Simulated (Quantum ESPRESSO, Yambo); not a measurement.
Two runs on BN (P6_3/mmc).

```xyz
4
Lattice="2.5040 0.0000 0.0000 -1.2520 2.1685 0.0000 0.0000 0.0000 6.6612" Properties=species:S:1:pos:R:3 pbc="T T T"
B     0.0000    1.4457    1.6653
B     1.2520    0.7228    4.9959
N     0.0000    1.4457    4.9959
N     1.2520    0.7228    1.6653
```

The cell and positions come from the Crystallography Open Database and are kept as given unless a step says otherwise.

The first (Yambo, G0W0 on PBE, norm-conserving files, 6×6×2 mesh, 182 bands, screening to 231.3 eV, Godby-Needs plasmon pole) moved the gap on the mesh from 4.31 eV to 5.74 eV.

What gap does the second give (Yambo, one-shot COHSEX on PBE, norm-conserving files, 6×6×2 mesh, 182 bands, screening to 231.3 eV, static)?

7.08 eV, that is +1.33 eV from the first. The static limit lacks the factor Z and usually overshoots.

In the one-shot COHSEX run levels were corrected at 3 k points alone, so a gap called «on the mesh» is the least over those, and an edge elsewhere would be missed.

The 6×6×2 mesh is coarse for this cell, which bears on the long-range parts of exchange and screening.

Measured cost of this study's runs, whether or not they are used above (PBE, BN, 4 atoms, cutoff 72 Ry), all on 4 MPI ranks of Intel Xeon Platinum 8259CL at 2.50GHz (Skylake/Cascade Lake), shared host:

| program | run | k-mesh | bands | wall time |
| --- | --- | --- | --- | --- |
| Quantum ESPRESSO's pw.x | SCF | 9×9×4 | – | 9.8 s |
| Quantum ESPRESSO's pw.x | states at fixed density | 6×6×2 | 434 | 95 s |

Each time is that of one step. Some steps read the files of earlier runs, which need not all be listed here.

[Paths, hosts, dates, memory and timing lines, banners, echoed tables and standing remarks are left out of the program output.]

[Logs are printed without paths, hosts, clocks, repeated set-up lines and the standing remarks that a program may print on its own settings, such as how far it seeks lower states.]

[Runs of the session that timed out or met a known fault of the program may be left out.]

[Hosts, paths, dates, database ids (printed as entryN), source tags and the programs' standing remarks are cut or masked in the printed files.]

[This study's Quantum ESPRESSO runs used version 7.5.]
